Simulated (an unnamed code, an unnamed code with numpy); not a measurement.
# Carriers in ZrO2, part 3 of 3

Wanted: the gap, valleys, effective masses and constant-relaxation-time transport of ZrO2.

unnamed code; DFT PBEsol, scalar-relativistic, plane waves, PAW; PAW set soft_1.

So far, gap on the ground-state mesh (eV): 3.60 in steps 2, 3 and 4.

### Step 7. Search between mesh points

Contents of input.yaml:

```yaml
crystal:
  lattice:
    - [5.1278971826, 0.0, -0.0193436611]
    - [0.0, 5.2113738804, 0.0]
    - [-0.8640783965, 0.0, 5.2246255406]
  atoms:
    - { symbol: Zr, position: [0.2771583232, 0.043259812, 0.2094666969] }
    - { symbol: Zr, position: [0.7228416768, 0.543259812, 0.2905333031] }
    - { symbol: Zr, position: [0.7228416768, 0.956740188, 0.7905333031] }
    - { symbol: Zr, position: [0.2771583232, 0.456740188, 0.7094666969] }
    - { symbol: O, position: [0.4486542541, 0.7577197759, 0.4795418016] }
    - { symbol: O, position: [0.5513457459, 0.2577197759, 0.0204581984] }
    - { symbol: O, position: [0.5513457459, 0.2422802241, 0.5204581984] }
    - { symbol: O, position: [0.4486542541, 0.7422802241, 0.9795418016] }
    - { symbol: O, position: [0.070011593, 0.3365157866, 0.3413063571] }
    - { symbol: O, position: [0.929988407, 0.8365157866, 0.1586936429] }
    - { symbol: O, position: [0.929988407, 0.6634842134, 0.6586936429] }
    - { symbol: O, position: [0.070011593, 0.1634842134, 0.8413063571] }
kpoints:
  mp_grid: { grid: [4, 4, 4] }
hamiltonian:
  xc: pbesol
  pseudopotentials: { kind: paw, paw: { folder: soft_1 }, xc_functional: pbe }
scf:
  occupations: { method: gaussian, width: 0.01 }
  n_extra_bands: 18
output:
  eigenvalues: true
  eigenstates:
    kpoints:
      - [-0.540652213, 0.0, 0.155857674]
      - [-0.513371497, 0.0, 0.151260726]
      - [-0.540652213, 0.027724817, 0.155857674]
      - [-0.540755122, 0.0, 0.183652991]
      - [-0.521361833, 0.019604406, 0.152607141]
      - [-0.521361833, -0.019604406, 0.152607141]
      - [-0.521434601, 0.0, 0.172261398]
      - [-0.521289066, 0.0, 0.132952885]
      - [-0.54072498, 0.019604406, 0.175511931]
      - [-0.540579445, 0.019604406, 0.136203418]
      - [-0.567932928, 0.0, 0.160454623]
      - [-0.540652213, -0.027724817, 0.155857674]
      - [-0.540549303, 0.0, 0.128062358]
      - [-0.559942592, -0.019604406, 0.159108208]
      - [-0.559942592, 0.019604406, 0.159108208]
      - [-0.559869824, 0.0, 0.139453951]
      - [-0.560015359, 0.0, 0.178762464]
      - [-0.540579445, -0.019604406, 0.136203418]
      - [-0.54072498, -0.019604406, 0.175511931]
basis:
  ecutwfc: 600.0
checkpoint:
  read: start.run
  write: ck
  compress: false
  write_wavefunctions: false
  write_every: 100000
```

Started as:

```sh
dft run input.yaml --threads 4 --pin off --max-ram 10240MiB --backend cpu --events-out ev --progress --plain --runs-dir out
```

Numbers of over 12 decimals in the logs are rounded to 6 here.

Output:

```text
[...]
Crystal: 12 atoms, lattice volume = 139.533 Å³
Basis set: ecut = 600 eV, 4651 PW (Γ)
Bands: 66, of which v1, the nominal top of the filled ones, is band 48 counted from 1 (47 counted from 0)
Symmetry: 4 space group operations
[...]
k-points: 30 of 64
[...]
--- Band table (eV; the first three rows and the last of 30) ---
  k-point 0: bands = [... 44 lower, 9.7967, 9.9472, 10.2680, 10.4447, 14.4378, 14.8389, 15.1303, 15.4000, ... 14 higher]
  k-point 1: bands = [... 44 lower, 9.7975, 9.8816, 10.1009, 10.2216, 14.5201, 14.8612, 14.8695, 15.2722, ... 14 higher]
  k-point 2: bands = [... 44 lower, 9.6870, 9.6870, 9.9913, 9.9913, 14.6817, 14.6817, 14.9914, 14.9914, ... 14 higher]
  k-point 29: bands = [... 44 lower, 9.4108, 9.4108, 9.7774, 9.7774, 14.5354, 14.5354, 15.0940, 15.0940, ... 14 higher]
[key lines of the parts left out:]
SCF converged after 2 iterations
Free energy (F): -21023.247072 eV
Fermi energy:    12.242281 eV
```

It took 5.7 s on 4 threads of Intel Xeon Platinum 8488C (Sapphire Rapids), shared host; peak memory 0.85 GiB; 21 s of CPU time.

### Step 8. Curvature at the band edges

Central differences along 13 directions give the curvature at each extremum. Two step lengths are used, which the caption names.

input.yaml, the sections that differ from step 7:

```yaml
output:
  eigenvalues: true
  eigenstates:
    kpoints:
      - [-0.5, 0.0, 0.0]
      - [-0.493470959, 0.0, -0.001100179]
      - [-0.5, 0.006635327, 0.0]
      - [-0.500024629, 0.0, 0.0066522]
      - [-0.49538327, 0.004691885, -0.000777944]
      - [-0.49538327, -0.004691885, -0.000777944]
      - [-0.495400686, 0.0, 0.003925872]
      - [-0.495365855, 0.0, -0.005481759]
      [... 204 more points cut here ...]
# crystal, kpoints, hamiltonian, scf, basis, checkpoint: as in step 7
```

Output:

```text
[...]
Crystal: 12 atoms, lattice volume = 139.533 Å³
Basis set: ecut = 600 eV, 4651 PW (Γ)
Bands: 66, of which v1, the nominal top of the filled ones, is band 48 counted from 1 (47 counted from 0)
Symmetry: 4 space group operations
[...]
k-points: 30 of 64
[...]
SCF iter   2: F=-21023.247072 eV  HF=-21023.247072 eV  |F-HF|=0.00e0  |Δ(HF+E_count)|=   1.68e-7  Δρ=2.17e-7  dr2=3.70e-11  ethr=1.00e-12  ⟨swp⟩=6.4  Hψ=6363  notcnv=0
SCF 1 converged in 2 iterations: F = -21023.247072 eV  dr2 = 3.70e-11
[...]
SCF converged after 2 iterations
Free energy (F): -21023.247072 eV
[...]
Internal energy: -21023.247072 eV  (E = F + TS)
E sigma→0 (E₀):  -21023.247072 eV
Fermi energy:    12.242281 eV
[...]
--- Band table (eV; the first three rows and the last of 30) ---
  k-point 0: bands = [... 44 lower, 9.7967, 9.9472, 10.2680, 10.4447, 14.4378, 14.8389, 15.1303, 15.4000, ... 14 higher]
  k-point 1: bands = [... 44 lower, 9.7975, 9.8816, 10.1009, 10.2216, 14.5201, 14.8612, 14.8695, 15.2722, ... 14 higher]
  k-point 2: bands = [... 44 lower, 9.6870, 9.6870, 9.9913, 9.9913, 14.6817, 14.6817, 14.9914, 14.9914, ... 14 higher]
  k-point 29: bands = [... 44 lower, 9.4108, 9.4108, 9.7774, 9.7774, 14.5354, 14.5354, 15.0940, 15.0940, ... 14 higher]
```

Elapsed: 28 s, on 4 threads; peak memory 1.7 GiB.

Numbers from this step:

```yaml
gap: 3.595 eV
least_direct_gap_at_the_extrema: 3.649 eV
```

Principal masses from central differences at 0.008 and 0.03 1/Å; none where several bands meet, where no mass tensor could be fitted or where the gap at the point is too small for a parabola. Band extrema:

| band | point | k1 | k2 | k3 | valleys in the zone | degeneracy | E - E_VBM (eV) | direct gap there (eV) | m1 (m_e) | m2 (m_e) | m3 (m_e) | DOS mass of one valley (m_e) | conductivity mass (m_e) | non-parabolicity (1/eV) |
| --- | --- | --- | --- | --- | --- | --- | --- | --- | --- | --- | --- | --- | --- | --- |
| conduction | Y | -0.5 | 0 | 0 | 1 | 1 | 3.595 | 3.677 | 0.966 | 0.993 | 12 | 2.26 | 1.41 | - |
| conduction | Γ | 0 | 0 | 0 | 1 | 1 | 3.993 | 3.993 | 0.696 | 1.2 | 2.99 | 1.35 | 1.15 | - |
| valence | Γ | 0 | 0 | 0 | 1 | 1 | 0 | 3.993 | 1.89 | 2.09 | 16.1 | 3.99 | 2.8 | - |
| valence | (0.45,0,0.16) | 0.4498 | 0 | 0.1574 | 2 | 1 | -0.0393 | 3.649 | 1 | 1.36 | 14.1 | 2.68 | 1.66 | - |

Cartesian directions of the cell. Directional masses, by row:

| band | point | branch from the edge | offset from the edge (eV) | m along 100 (m_e) | m along 010 (m_e) | m along 001 (m_e) | m along 110 (m_e) | m along 101 (m_e) | m along 011 (m_e) | m along 111 (m_e) |
| --- | --- | --- | --- | --- | --- | --- | --- | --- | --- | --- |
| conduction | Y | 1 | 0 | 1.14 | 0.965 | 4.6 | 1.05 | 1.15 | 1.6 | 1.08 |
| conduction | Γ | 1 | 0 | 1.21 | 0.695 | 2.91 | 0.883 | 1.54 | 1.13 | 1.1 |
| valence | Γ | 1 | 0 | 14.2 | 2.08 | 1.9 | 3.63 | 2.83 | 2.01 | 2.54 |
| valence | (0.45,0,0.16) | 1 | 0 | 10.2 | 1 | 1.42 | 1.83 | 3.69 | 1.17 | 1.95 |

The refined gap is 3.595 eV, within a few meV of the value on the ground-state mesh.

### Step 9. Boltzmann transport at constant relaxation time

Boltzmann transport with one relaxation time: doping only moves the chemical potential, and τ drops out of the Seebeck and Hall coefficients.

This step: DFT PBEsol, scalar-relativistic, plane waves, PAW; PAW set soft_1 (unnamed code with numpy post-processing).

Numbers from this step:

| Quantity | Value |
| --- | --- |
| hole density-of-states mass at 300 K | 3.89 m_e, all valleys |
| electron density-of-states mass at 300 K | 2.43 m_e, all valleys; rough where light |
| gap used | 3.595 eV |

Rigid bands, constant relaxation time; rows that the mesh does not resolve are left out. Transport, by row, the first 40 of 48 rows:

| T (K) | doping (cm^-3, + holes) | mu - E_VBM (eV) | S x (uV/K) | S y (uV/K) | S z (uV/K) | sigma/tau x (1/(Ω m s)) | sigma/tau y (1/(Ω m s)) | sigma/tau z (1/(Ω m s)) | kappa_e/tau x (W/(m K s)) | kappa_e/tau y (W/(m K s)) | kappa_e/tau z (W/(m K s)) | S² sigma/tau x (W/(m K² s)) | S² sigma/tau y (W/(m K² s)) | S² sigma/tau z (W/(m K² s)) | R_H, B along z (cm³/C) | Lorenz number (1e-8 V²/K²) | conductivity mass (m_e) | minority/majority carriers | mean S with tau ~ 1/DOS (uV/K) |
| --- | --- | --- | --- | --- | --- | --- | --- | --- | --- | --- | --- | --- | --- | --- | --- | --- | --- | --- | --- |
| 300 | -1.00e21 | 3.745 | -66.6 | -58 | -69.9 | 2.44e19 | 1.52e19 | 7.06e18 | 1.64e14 | 1.10e14 | 4.60e13 | 1.09e11 | 5.09e10 | 3.45e10 | -0.00604 | 2.29 | 1.81 | 2.40e-64 | -24.4 |
| 300 | -3.00e20 | 3.655 | -134.3 | -108.2 | -145.8 | 7.80e18 | 6.00e18 | 2.04e18 | 4.67e13 | 3.48e13 | 1.26e13 | 1.41e11 | 7.02e10 | 4.33e10 | -0.0204 | 1.98 | 1.6 | 2.50e-62 | -87.2 |
| 300 | -1.00e20 | 3.607 | -220.2 | -187.7 | -229 | 2.56e18 | 2.24e18 | 6.46e17 | 1.43e13 | 1.13e13 | 3.91e12 | 1.24e11 | 7.88e10 | 3.39e10 | -0.061 | 1.81 | 1.55 | 4.90e-61 | -166.6 |
| 300 | -3.00e19 | 3.568 | -321.8 | -286.5 | -327.9 | 7.55e17 | 6.99e17 | 1.91e17 | 4.09e12 | 3.30e12 | 1.13e12 | 7.82e10 | 5.74e10 | 2.05e10 | -0.203 | 1.73 | 1.54 | 7.20e-60 | -264.2 |
| 300 | -1.00e19 | 3.538 | -416.1 | -379.8 | -421.1 | 2.50e17 | 2.36e17 | 6.33e16 | 1.34e12 | 1.09e12 | 3.74e11 | 4.33e10 | 3.40e10 | 1.12e10 | -0.609 | 1.7 | 1.54 | 7.00e-59 | -357 |
| 300 | -3.00e18 | 3.506 | -519.7 | -483.1 | -524.4 | 7.50e16 | 7.10e16 | 1.90e16 | 4.01e11 | 3.27e11 | 1.12e11 | 2.02e10 | 1.66e10 | 5.22e9 | -2.03 | 1.7 | 1.54 | 8.00e-58 | -460.1 |
| 300 | -1.00e18 | 3.478 | -614.3 | -577.6 | -618.9 | 2.50e16 | 2.37e16 | 6.32e15 | 1.33e11 | 1.09e11 | 3.72e10 | 9.43e9 | 7.91e9 | 2.42e9 | -6.09 | 1.69 | 1.54 | 7.30e-57 | -554.6 |
| 300 | -1.00e17 | 3.418 | -812.7 | -776 | -817.2 | 2.50e15 | 2.37e15 | 6.32e14 | 1.33e10 | 1.09e10 | 3.72e9 | 1.65e9 | 1.43e9 | 4.22e8 | -60.9 | 1.69 | 1.54 | 7.30e-55 | -752.9 |
| 300 | 1.00e17 | 0.1955 | 859.1 | 889.2 | 877.1 | 1.95e14 | 2.07e15 | 1.27e15 | 1.06e9 | 1.02e10 | 6.63e9 | 1.44e8 | 1.64e9 | 9.75e8 | 53.6 | 1.69 | 2.39 | 7.30e-55 | 832.4 |
| 300 | 1.00e18 | 0.1359 | 660.7 | 690.8 | 678.8 | 1.95e15 | 2.07e16 | 1.27e16 | 1.06e10 | 1.02e11 | 6.63e10 | 8.50e8 | 9.88e9 | 5.84e9 | 5.36 | 1.69 | 2.39 | 7.30e-57 | 634.1 |
| 300 | 3.00e18 | 0.1074 | 566.2 | 596.2 | 584.2 | 5.84e15 | 6.21e16 | 3.80e16 | 3.17e10 | 3.06e11 | 1.99e11 | 1.87e9 | 2.21e10 | 1.30e10 | 1.79 | 1.69 | 2.39 | 8.10e-58 | 539.7 |
| 300 | 1.00e19 | 0.076 | 462.8 | 492.7 | 480.8 | 1.94e16 | 2.07e17 | 1.27e17 | 1.06e11 | 1.02e12 | 6.62e11 | 4.16e9 | 5.03e10 | 2.93e10 | 0.535 | 1.69 | 2.39 | 7.20e-59 | 437 |
| 300 | 3.00e19 | 0.0469 | 369.2 | 398.6 | 387.2 | 5.79e16 | 6.22e17 | 3.79e17 | 3.17e11 | 3.05e12 | 1.98e12 | 7.89e9 | 9.89e10 | 5.68e10 | 0.178 | 1.68 | 2.39 | 7.80e-60 | 345.1 |
| 300 | 1.00e20 | 0.0131 | 269 | 296.6 | 286.6 | 1.89e17 | 2.08e18 | 1.26e18 | 1.06e12 | 1.01e13 | 6.56e12 | 1.37e10 | 1.83e11 | 1.03e11 | 0.0525 | 1.68 | 2.4 | 6.30e-61 | 250.6 |
| 300 | 3.00e20 | -0.0223 | 183.4 | 205.2 | 199 | 5.37e17 | 6.30e18 | 3.72e18 | 3.28e12 | 3.04e13 | 1.95e13 | 1.81e10 | 2.65e11 | 1.48e11 | 0.0168 | 1.68 | 2.4 | 5.40e-62 | 177 |
| 300 | 1.00e21 | -0.0782 | 112.7 | 105.4 | 109.8 | 1.58e18 | 2.10e19 | 1.22e19 | 1.29e13 | 1.09e14 | 6.91e13 | 2.01e10 | 2.34e11 | 1.47e11 | 0.00417 | 1.83 | 2.43 | 1.90e-63 | 105.1 |
| 600 | -1.00e21 | 3.725 | -124.8 | -118.9 | -142.2 | 2.25e19 | 1.46e19 | 6.64e18 | 2.57e14 | 1.92e14 | 9.18e13 | 3.51e11 | 2.06e11 | 1.34e11 | -0.00607 | 2.06 | 1.93 | 3.00e-32 | -67.1 |
| 600 | -3.00e20 | 3.622 | -210.7 | -190.7 | -226.6 | 7.26e18 | 5.11e18 | 2.02e18 | 7.77e13 | 6.00e13 | 2.52e13 | 3.22e11 | 1.86e11 | 1.04e11 | -0.0205 | 1.89 | 1.76 | 7.30e-31 | -148.5 |
| 600 | -1.00e20 | 3.552 | -300.7 | -275.8 | -316.3 | 2.45e18 | 1.82e18 | 6.69e17 | 2.54e13 | 1.98e13 | 8.08e12 | 2.21e11 | 1.38e11 | 6.70e10 | -0.0615 | 1.8 | 1.71 | 8.50e-30 | -237 |
| 600 | -3.00e19 | 3.485 | -403 | -376.3 | -418.4 | 7.36e17 | 5.58e17 | 2.00e17 | 7.55e12 | 5.92e12 | 2.39e12 | 1.20e11 | 7.90e10 | 3.50e10 | -0.205 | 1.77 | 1.7 | 1.00e-28 | -338.6 |
| 600 | -1.00e19 | 3.426 | -497.3 | -470.1 | -512.6 | 2.46e17 | 1.87e17 | 6.66e16 | 2.51e12 | 1.97e12 | 7.93e11 | 6.07e10 | 4.14e10 | 1.75e10 | -0.615 | 1.76 | 1.69 | 9.60e-28 | -432.6 |
| 600 | -3.00e18 | 3.364 | -600.9 | -573.5 | -616.2 | 7.37e16 | 5.63e16 | 2.00e16 | 7.52e11 | 5.91e11 | 2.37e11 | 2.66e10 | 1.85e10 | 7.58e9 | -2.05 | 1.76 | 1.69 | 1.10e-26 | -536.1 |
| 600 | -1.00e18 | 3.307 | -695.5 | -668.1 | -710.8 | 2.46e16 | 1.88e16 | 6.65e15 | 2.51e11 | 1.97e11 | 7.91e10 | 1.19e10 | 8.39e9 | 3.36e9 | -6.15 | 1.76 | 1.69 | 9.70e-26 | -630.7 |
| 600 | -1.00e17 | 3.188 | -893.9 | -866.5 | -909.2 | 2.46e15 | 1.88e15 | 6.65e14 | 2.51e10 | 1.97e10 | 7.91e9 | 1.96e9 | 1.41e9 | 5.50e8 | -61.5 | 1.75 | 1.69 | 9.80e-24 | -829.1 |
| 600 | 1.00e17 | 0.4481 | 1013 | 949.2 | 955.2 | 2.03e14 | 2.01e15 | 1.22e15 | 3.80e9 | 1.61e10 | 1.05e10 | 2.08e8 | 1.81e9 | 1.11e9 | 38.1 | 1.48 | 2.46 | 9.80e-24 | 928.4 |
| 600 | 1.00e18 | 0.329 | 814.4 | 750.8 | 756.7 | 2.03e15 | 2.01e16 | 1.22e16 | 3.80e10 | 1.61e11 | 1.05e11 | 1.35e9 | 1.13e10 | 6.98e9 | 3.81 | 1.48 | 2.46 | 9.70e-26 | 730 |
| 600 | 3.00e18 | 0.2722 | 719.8 | 656.1 | 662.1 | 6.10e15 | 6.03e16 | 3.66e16 | 1.14e11 | 4.82e11 | 3.15e11 | 3.16e9 | 2.59e10 | 1.60e10 | 1.27 | 1.48 | 2.46 | 1.10e-26 | 635.4 |
| 600 | 1.00e19 | 0.2097 | 616.4 | 552.3 | 558.4 | 2.03e16 | 2.01e17 | 1.22e17 | 3.80e11 | 1.61e12 | 1.05e12 | 7.72e9 | 6.13e10 | 3.80e10 | 0.38 | 1.48 | 2.46 | 9.70e-28 | 531.8 |
| 600 | 3.00e19 | 0.1523 | 522.5 | 457.7 | 463.9 | 6.10e16 | 6.02e17 | 3.66e17 | 1.14e12 | 4.83e12 | 3.16e12 | 1.67e10 | 1.26e11 | 7.87e10 | 0.126 | 1.48 | 2.46 | 1.10e-28 | 437.5 |
| 600 | 1.00e20 | 0.088 | 421.6 | 353.9 | 360.7 | 2.04e17 | 2.00e18 | 1.22e18 | 3.82e12 | 1.62e13 | 1.05e13 | 3.62e10 | 2.51e11 | 1.58e11 | 0.0372 | 1.49 | 2.47 | 9.20e-30 | 335.1 |
| 600 | 3.00e20 | 0.0252 | 334.7 | 259.2 | 267.4 | 6.17e17 | 5.99e18 | 3.64e18 | 1.16e13 | 4.95e13 | 3.19e13 | 6.92e10 | 4.02e11 | 2.60e11 | 0.0118 | 1.51 | 2.48 | 9.10e-31 | 243.5 |
| 600 | 1.00e21 | -0.0587 | 253.8 | 155.6 | 167.2 | 2.22e18 | 1.94e19 | 1.20e19 | 3.96e13 | 1.76e14 | 1.10e14 | 1.43e11 | 4.71e11 | 3.35e11 | 0.00302 | 1.61 | 2.51 | 5.40e-32 | 144.3 |
| 900 | -1.00e21 | 3.692 | -163.6 | -162.6 | -197.2 | 2.03e19 | 1.35e19 | 6.54e18 | 2.86e14 | 2.23e14 | 1.25e14 | 5.42e11 | 3.57e11 | 2.54e11 | -0.00621 | 1.75 | 2.1 | 2.20e-21 | -105.1 |
| 900 | -3.00e20 | 3.568 | -258.2 | -248.4 | -288.1 | 6.52e18 | 4.48e18 | 1.98e18 | 8.97e13 | 7.20e13 | 3.70e13 | 4.35e11 | 2.77e11 | 1.65e11 | -0.0209 | 1.7 | 1.95 | 3.70e-20 | -194.3 |
| 900 | -1.00e20 | 3.473 | -350.2 | -337.2 | -379.2 | 2.21e18 | 1.55e18 | 6.62e17 | 3.01e13 | 2.44e13 | 1.22e13 | 2.71e11 | 1.76e11 | 9.52e10 | -0.0627 | 1.67 | 1.91 | 3.80e-19 | -285 |
| 900 | -3.00e19 | 3.376 | -453 | -438.8 | -481.7 | 6.68e17 | 4.72e17 | 1.99e17 | 9.04e12 | 7.36e12 | 3.65e12 | 1.37e11 | 9.09e10 | 4.61e10 | -0.209 | 1.66 | 1.89 | 4.40e-18 | -387.3 |
| 900 | -1.00e19 | 3.29 | -547.4 | -532.9 | -576 | 2.23e17 | 1.58e17 | 6.62e16 | 3.01e12 | 2.46e12 | 1.21e12 | 6.68e10 | 4.49e10 | 2.20e10 | -0.627 | 1.66 | 1.89 | 4.00e-17 | -481.6 |
| 900 | -3.00e18 | 3.196 | -651 | -636.4 | -679.6 | 6.70e16 | 4.75e16 | 1.98e16 | 9.04e11 | 7.37e11 | 3.64e11 | 2.84e10 | 1.92e10 | 9.17e9 | -2.09 | 1.66 | 1.89 | 4.40e-16 | -585.2 |
| 900 | -1.00e18 | 3.111 | -745.7 | -731 | -774.2 | 2.23e16 | 1.58e16 | 6.62e15 | 3.01e11 | 2.46e11 | 1.21e11 | 1.24e10 | 8.46e9 | 3.97e9 | -6.27 | 1.66 | 1.89 | 4.00e-15 | -679.9 |
| 900 | -1.00e17 | 2.933 | -944.1 | -929.4 | -972.6 | 2.23e15 | 1.58e15 | 6.62e14 | 3.01e10 | 2.46e10 | 1.21e10 | 1.99e9 | 1.37e9 | 6.26e8 | -62.7 | 1.66 | 1.89 | 4.00e-13 | -878.3 |

Mean of the diagonal. The Seebeck coefficient by p-type doping:

| p-type doping (cm^-3) | 300 K (μV/K) | 600 K (μV/K) | 900 K (μV/K) |
| --- | --- | --- | --- |
| 1.0e17 | 875 | 972 | 1020 |
| 1.0e18 | 677 | 774 | 822 |
| 3.0e18 | 582 | 679 | 727 |
| 1.0e19 | 479 | 576 | 624 |
| 3.0e19 | 385 | 481 | 529 |
| 1.0e20 | 284 | 379 | 425 |
| 3.0e20 | 196 | 287 | 331 |
| 1.0e21 | 109 | 192 | 229 |

The density of states has structure finer than the step of the table below, so its rows give means over 0.2 eV, whole bins alone (the curve runs from -1.5 to 5.06 eV). Peaks (eV: height): -1.30: 15.3, -0.94: 15.4, -0.62: 15.1, 4.26: 8.48, 4.70: 10.4.

Density of states against energy, zero at the valence-band maximum; means over each step:

| energy (eV) | density of states (states/eV/cell) |
| --- | --- |
| -1.4 | 13.0 |
| -1.2 | 11.7 |
| -1.0 | 13.1 |
| -0.8 | 12.9 |
| -0.6 | 12.6 |
| -0.4 | 6.61 |
| -0.2 | 2.81 |
| 0.0 | 0.930 |
| 0.2 | 0 |
| 0.4 | 0 |
| 0.6 | 0 |
| 0.8 | 0 |
| 1.0 | 0 |
| 1.2 | 0 |
| 1.4 | 0 |
| 1.6 | 0 |
| 1.8 | 0 |
| 2.0 | 0 |
| 2.2 | 0 |
| 2.4 | 0 |
| 2.6 | 0 |
| 2.8 | 0 |
| 3.0 | 0 |
| 3.2 | 0 |
| 3.4 | 0 |
| 3.6 | 0.383 |
| 3.8 | 2.02 |
| 4.0 | 3.80 |
| 4.2 | 6.95 |
| 4.4 | 7.03 |
| 4.6 | 8.46 |
| 4.8 | 9.17 |

Settings: bands on 6×6×6 points, 480 star functions (5 a point), sums on 33×33×33; no shift of the gap.

The thermal density-of-states mass of electrons, 2.4 mₑ, agrees with 2.3 mₑ from the curvature and the valley count.

### Step 10. Summary of results

```yaml
gap: 3.595 eV, indirect
valence_band_maximum: Γ
conduction_band_minimum: Y
electron_masses_m: 0.966, 0.993, 12
hole_masses_m: 1.89, 2.09, 16.1
seebeck_coefficient_at_300_k_n_type_1e19_cm_minus3_x_y_z: -416, -380, -421 µV/K
seebeck_coefficient_at_300_k_p_type_1e19_cm_minus3_x_y_z: 463, 493, 481 µV/K
```

What this shows: ZrO2 has an indirect gap of 3.60 eV at this level, from Γ to Y, with conductivity masses of 1.4 mₑ (from the curvature) for electrons and 2.8 mₑ for holes. The conduction valley is strongly anisotropic: its heaviest mass is 12 times its lightest. At 1e20 cm⁻³ and 300 K the power factor over τ is larger for holes, by a factor of 1.3; equal relaxation times are assumed, which favours heavy bands. Between 1e17 and 1e18 cm⁻³ the Seebeck coefficient of holes falls by 198 µV/K, the (k/e) ln 10 = 198 µV/K a decade of a non-degenerate gas. Semilocal functionals usually give gaps that are too small, and light masses that are too light along with them. Spin–orbit coupling is left out, which can shift and split bands of the heavier elements. The PAW files were made for PBE, whichever functional acts on the valence electrons.

[Launcher and loader lines and one remark on files are left out of these logs.]

[Logs are printed without paths, hosts, clocks, repeated set-up lines and the standing remarks that a program may print on its own settings, such as how far it seeks lower states.]

[Hosts, paths, dates, database ids (printed as entryN), source tags and the programs' standing remarks are cut or masked in the printed files.]
